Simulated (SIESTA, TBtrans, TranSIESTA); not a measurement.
## 1,7-heptanediamine between two Au chains: electron transport

The experiment to be met: break-junction conductances of alkanediamines with 2 to 8 carbon atoms on gold decay with β = 0.91 ± 0.03 per methylene group (Single-molecule circuits with well-defined molecular conductance (2006), arXiv cond-mat/0603281). Aim: the current through 1,7-heptanediamine between two Au chains as the bias grows, with the potential solved under bias. The current runs along the third cell vector; the first and last atoms are layers of the leads.

Program: SIESTA 5.4.2, TranSIESTA 5.4.2 and TBtrans 5.4.2. Level of theory: PBE, numerical atomic orbitals (DZP), PseudoDojo norm-conserving files converted to PSML; Green functions with half-infinite leads, in the first sound run; inputs show where later runs differ. Results are calculated unless marked as measured.

**1. Starting point**

The cell holds 37 atoms: 10 Au, 18 H, 2 N and 7 C. Cell: a = 10.609 Å, b = 10.902 Å, c = 36.694 Å, α = 90.0°, β = 90.0°, γ = 90.0°. Regions: left electrode layer, 3 atoms (3 Au); scattering region, 31 atoms (4 Au, 18 H, 2 N and 7 C); right electrode layer, 3 atoms (3 Au). Vacuum lies along a and b. The structure's axis is c.

Coordinates:

```xyz
37
Lattice="10.6092 0.0000 0.0000 0.0000 10.9015 0.0000 0.0000 0.0000 36.6944" Properties=species:S:1:pos:R:3
Au    5.3046    5.4508    1.3000
Au    5.3046    5.4508    3.9000
Au    5.3046    5.4508    6.5000
Au    5.3046    5.4508    9.1000
Au    5.3046    5.4508   11.7000
H     6.2970    4.2487   12.5397
H     4.9914    3.7117   13.3567
N     5.7291    4.4149   13.3694
H     7.0122    3.2500   14.5445
H     7.3572    4.9855   14.5479
C     6.5514    4.2438   14.5611
C     5.7027    4.4121   15.8202
H     5.2348    5.4047   15.8225
H     4.8916    3.6729   15.8240
H     7.3592    4.9841   17.0841
C     6.5490    4.2448   17.0841
H     7.0166    3.2526   17.0842
H     4.8925    3.6731   18.3472
C     5.7027    4.4124   18.3472
H     5.2353    5.4046   18.3472
H     7.0166    3.2526   19.6102
C     6.5490    4.2448   19.6103
H     7.3592    4.9841   19.6103
H     4.8916    3.6729   20.8704
H     5.2348    5.4047   20.8719
C     5.7027    4.4121   20.8742
C     6.5514    4.2438   22.1333
H     7.3572    4.9855   22.1465
H     7.0121    3.2500   22.1499
N     5.7291    4.4149   23.3250
H     4.9914    3.7117   23.3378
H     6.2970    4.2487   24.1547
Au    5.3046    5.4508   24.9944
Au    5.3046    5.4508   27.5944
Au    5.3046    5.4508   30.1944
Au    5.3046    5.4508   32.7944
Au    5.3046    5.4508   35.3944
```

**2. Bulk run of the lead**

The half-infinite leads enter through self-energies, which come from the Hamiltonian of one bulk principal layer. This run also gives the lead's Fermi level, to which the junction is matched.

ELEC.fdf

```
SystemLabel ELEC
NumberOfAtoms 3
NumberOfSpecies 4
%block ChemicalSpeciesLabel
  1 79 Au
  2 1 H
  3 7 N
  4 6 C
%endblock ChemicalSpeciesLabel
LatticeConstant 1.0 Ang
%block LatticeVectors
  10.609207 0.000000 0.000000
  0.000000 10.901549 0.000000
  0.000000 0.000000 7.800000
%endblock LatticeVectors
AtomicCoordinatesFormat Ang
%block AtomicCoordinatesAndAtomicSpecies
  5.304603 5.450774 1.300000 1
  5.304603 5.450774 3.900000 1
  5.304603 5.450774 6.500000 1
%endblock AtomicCoordinatesAndAtomicSpecies
XC.Functional GGA
XC.Authors PBE
PAO.BasisSize DZP
PAO.EnergyShift 0.01 Ry
PAO.SplitNorm 0.15
Mesh.Cutoff 300 Ry
ElectronicTemperature 300 K
Spin non-polarized
MaxSCFIterations 200
SCF.MustConverge true
SCF.DM.Tolerance 0.0001
SCF.H.Tolerance 0.001 eV
SCF.Mixer.Method Pulay
SCF.Mixer.Weight 0.1
SCF.Mixer.History 10
WriteMullikenPop 1
%block kgrid.MonkhorstPack
  1 0 0 0.0
  0 1 0 0.0
  0 0 40 0.0
%endblock kgrid.MonkhorstPack
Diag.ParallelOverK true
TS.HS.Save true
TS.DE.Save true
```

Started as:

```sh
OMP_NUM_THREADS=1 mpirun -n 4 siesta ELEC.fdf > main.lead.out
```

The program printed:

```text
[set-up: chosen lines alone; mixer, timer, moment and ruler lines and repeats of a warning are left out throughout]
                           *  WELCOME TO SIESTA  *
reinit: Reading from file ELEC.fdf
reinit: System Label: ELEC
Semicore shell(s) with  8 electrons included in the valence for Au
%block PAO.Basis                 # Define Basis set
# WARNING: This information might be incomplete!
Au                    5                    # Species label, number of l-shells
 n=5   0   1                         # n, l, Nzeta
   2.437
   1.000
 n=6   0   2                         # n, l, Nzeta
   6.130      4.444
   1.000      1.000
 n=5   1   1                         # n, l, Nzeta
   2.867
   1.000
 n=6   1   1                         # n, l, Nzeta
   6.130
   1.000
 n=5   2   2                         # n, l, Nzeta
   4.668      3.122
   1.000      1.000
H                     1                    # Species label, number of l-shells
 n=1   0   2 P   1                   # n, l, Nzeta, Polarization, NzetaPol
   5.233      3.529
   1.000      1.000
N                     2                    # Species label, number of l-shells
 n=2   0   2                         # n, l, Nzeta
   3.944      2.617
   1.000      1.000
 n=2   1   2 P   1                   # n, l, Nzeta, Polarization, NzetaPol
   4.781      3.167
   1.000      1.000
C                     2                    # Species label, number of l-shells
 n=2   0   2                         # n, l, Nzeta
   4.484      3.048
   1.000      1.000
 n=2   1   2 P   1                   # n, l, Nzeta, Polarization, NzetaPol
   5.436      3.692
   1.000      1.000
%endblock PAO.Basis
siesta: System type = chain
initatomlists: Number of atoms, orbitals, and projectors:      3    57    75
redata: Spin configuration                          = none
redata: Mesh Cutoff                                 =   300.0000 Ry
redata: Max. number of SCF Iter                     =      200
Total number of electrons:    57.000000
siesta: k-grid: Number of k-points = 21
Attempting to read DM from file... Failed...
InitMesh: MESH = 120 x 120 x 90 = 1296000
InitMesh: Mesh cutoff (required, used) =   300.000   334.879 Ry
[...]
iscf     Eharris(eV)        E_KS(eV)     FreeEng(eV)     dDmax    Ef(eV) dHmax(eV)
   scf:    1   -12036.651771   -12069.792816   -12069.800323  2.848421 -1.172475 18.816146
   scf:    2   -12085.590701   -12078.173560   -12078.184994  0.502005 -2.387499 13.328001
   scf:    3   -12088.145963   -12086.632988   -12086.641597  1.531287 -5.403509  0.911822
   scf:    4   -12086.679341   -12086.686399   -12086.702268  0.134672 -5.171467  0.360028
   scf:    5   -12086.692806   -12086.690835   -12086.706211  0.034700 -5.287177  0.045854
   scf:    6   -12086.690785   -12086.690810   -12086.706210  0.000468 -5.290347  0.051726
   scf:    7   -12086.690390   -12086.690686   -12086.706378  0.008842 -5.279539  0.012953
   scf:    8   -12086.690770   -12086.690730   -12086.706386  0.001298 -5.282106  0.003217
mix: Pulay -- inversion failed, > SVD [rank/size] 4 / 7
   scf:    9   -12086.690738   -12086.690734   -12086.706386  0.000120 -5.282316  0.002198
   scf:   10   -12086.690736   -12086.690735   -12086.706386  0.000036 -5.282378  0.001932
   scf:   11   -12086.690737   -12086.690736   -12086.706386  0.000034 -5.282436  0.001676
   scf:   12   -12086.690743   -12086.690739   -12086.706387  0.000107 -5.282582  0.000882
   scf:   13   -12086.690746   -12086.690743   -12086.706387  0.000115 -5.282815  0.000009
   scf:   14   -12086.690743   -12086.690743   -12086.706387  0.000000 -5.282814  0.000007
SCF Convergence by DM+H criterion
max |DM_out - DM_in|         :     0.0000002453
max |H_out - H_in|      (eV) :     0.0000069167
SCF cycle converged after 14 iterations
[...]
siesta: E_KS(eV) =           -12086.6907
[...]
Max    0.000001    constrained
[...]
siesta: Final energy (eV):
siesta:  Band Struct. =   -1939.066828
siesta:       Kinetic =    3495.396441
siesta:       Hartree =    9578.848045
siesta:         Edftu =       0.000000
siesta:       Eso     =       0.000000
siesta:    Ext. field =       0.000000
siesta:         Exch. =   -2005.525220
siesta:         Corr. =    -120.420071
siesta:     Bulk bias =       0.000000
siesta:   Exch.-corr. =   -2125.945291
siesta:  Ion-electron =  -23067.397176
siesta:       Ion-ion =      32.407239
siesta:       Ekinion =       0.000000
siesta: D3 dispersion =       0.000000
siesta:         Total =  -12086.690743
siesta:         Fermi =      -5.282814
[...]
WARNING: BASIS_ENTHALPY and BASIS_HARRIS_ENTHALPY files are deprecated. They will be removed in future releases.
[...]
Mulliken Atomic Populations:
Atom #   charge [q] valence [e]  Species
     1     0.000000   19.000000  Au
     2     0.000000   19.000000  Au
     3    -0.000000   19.000000  Au
--------------------
 Total     0.000000
[...]
Job completed
Job completed
```

Wall time 7.9 s (4 MPI ranks of Arm Neoverse N1, shared host); peak memory 0.83 GiB.

This step gave:

- free energy: -12086.7064 eV
- Fermi energy: -5.283 eV
- orbitals: 57
- largest coupling past the next principal layer: 0 eV

SIESTA lists orbital radii in bohr. The longest on the lead's atoms, 6.13 bohr, is 3.24 Å, so two such orbitals overlap up to 6.49 Å; the nearest atoms of layers two apart are 10.40 Å apart. The projectors of the pseudopotentials let the Hamiltonian reach a little farther than the overlap.

A principal layer may touch only the next one. The stored Hamiltonian has no element past the next layer.

[end of part 1 of 6]

[Logs are printed without paths, hosts, clocks, repeated set-up lines and the standing remarks that a program may print on its own settings, such as how far it seeks lower states.]

[Hosts, paths, dates, database ids (printed as entryN), source tags and the programs' standing remarks are cut or masked in the printed files.]

[The hand estimate by Mott's formula is printed only where it lies within 25 % of the full integral.]
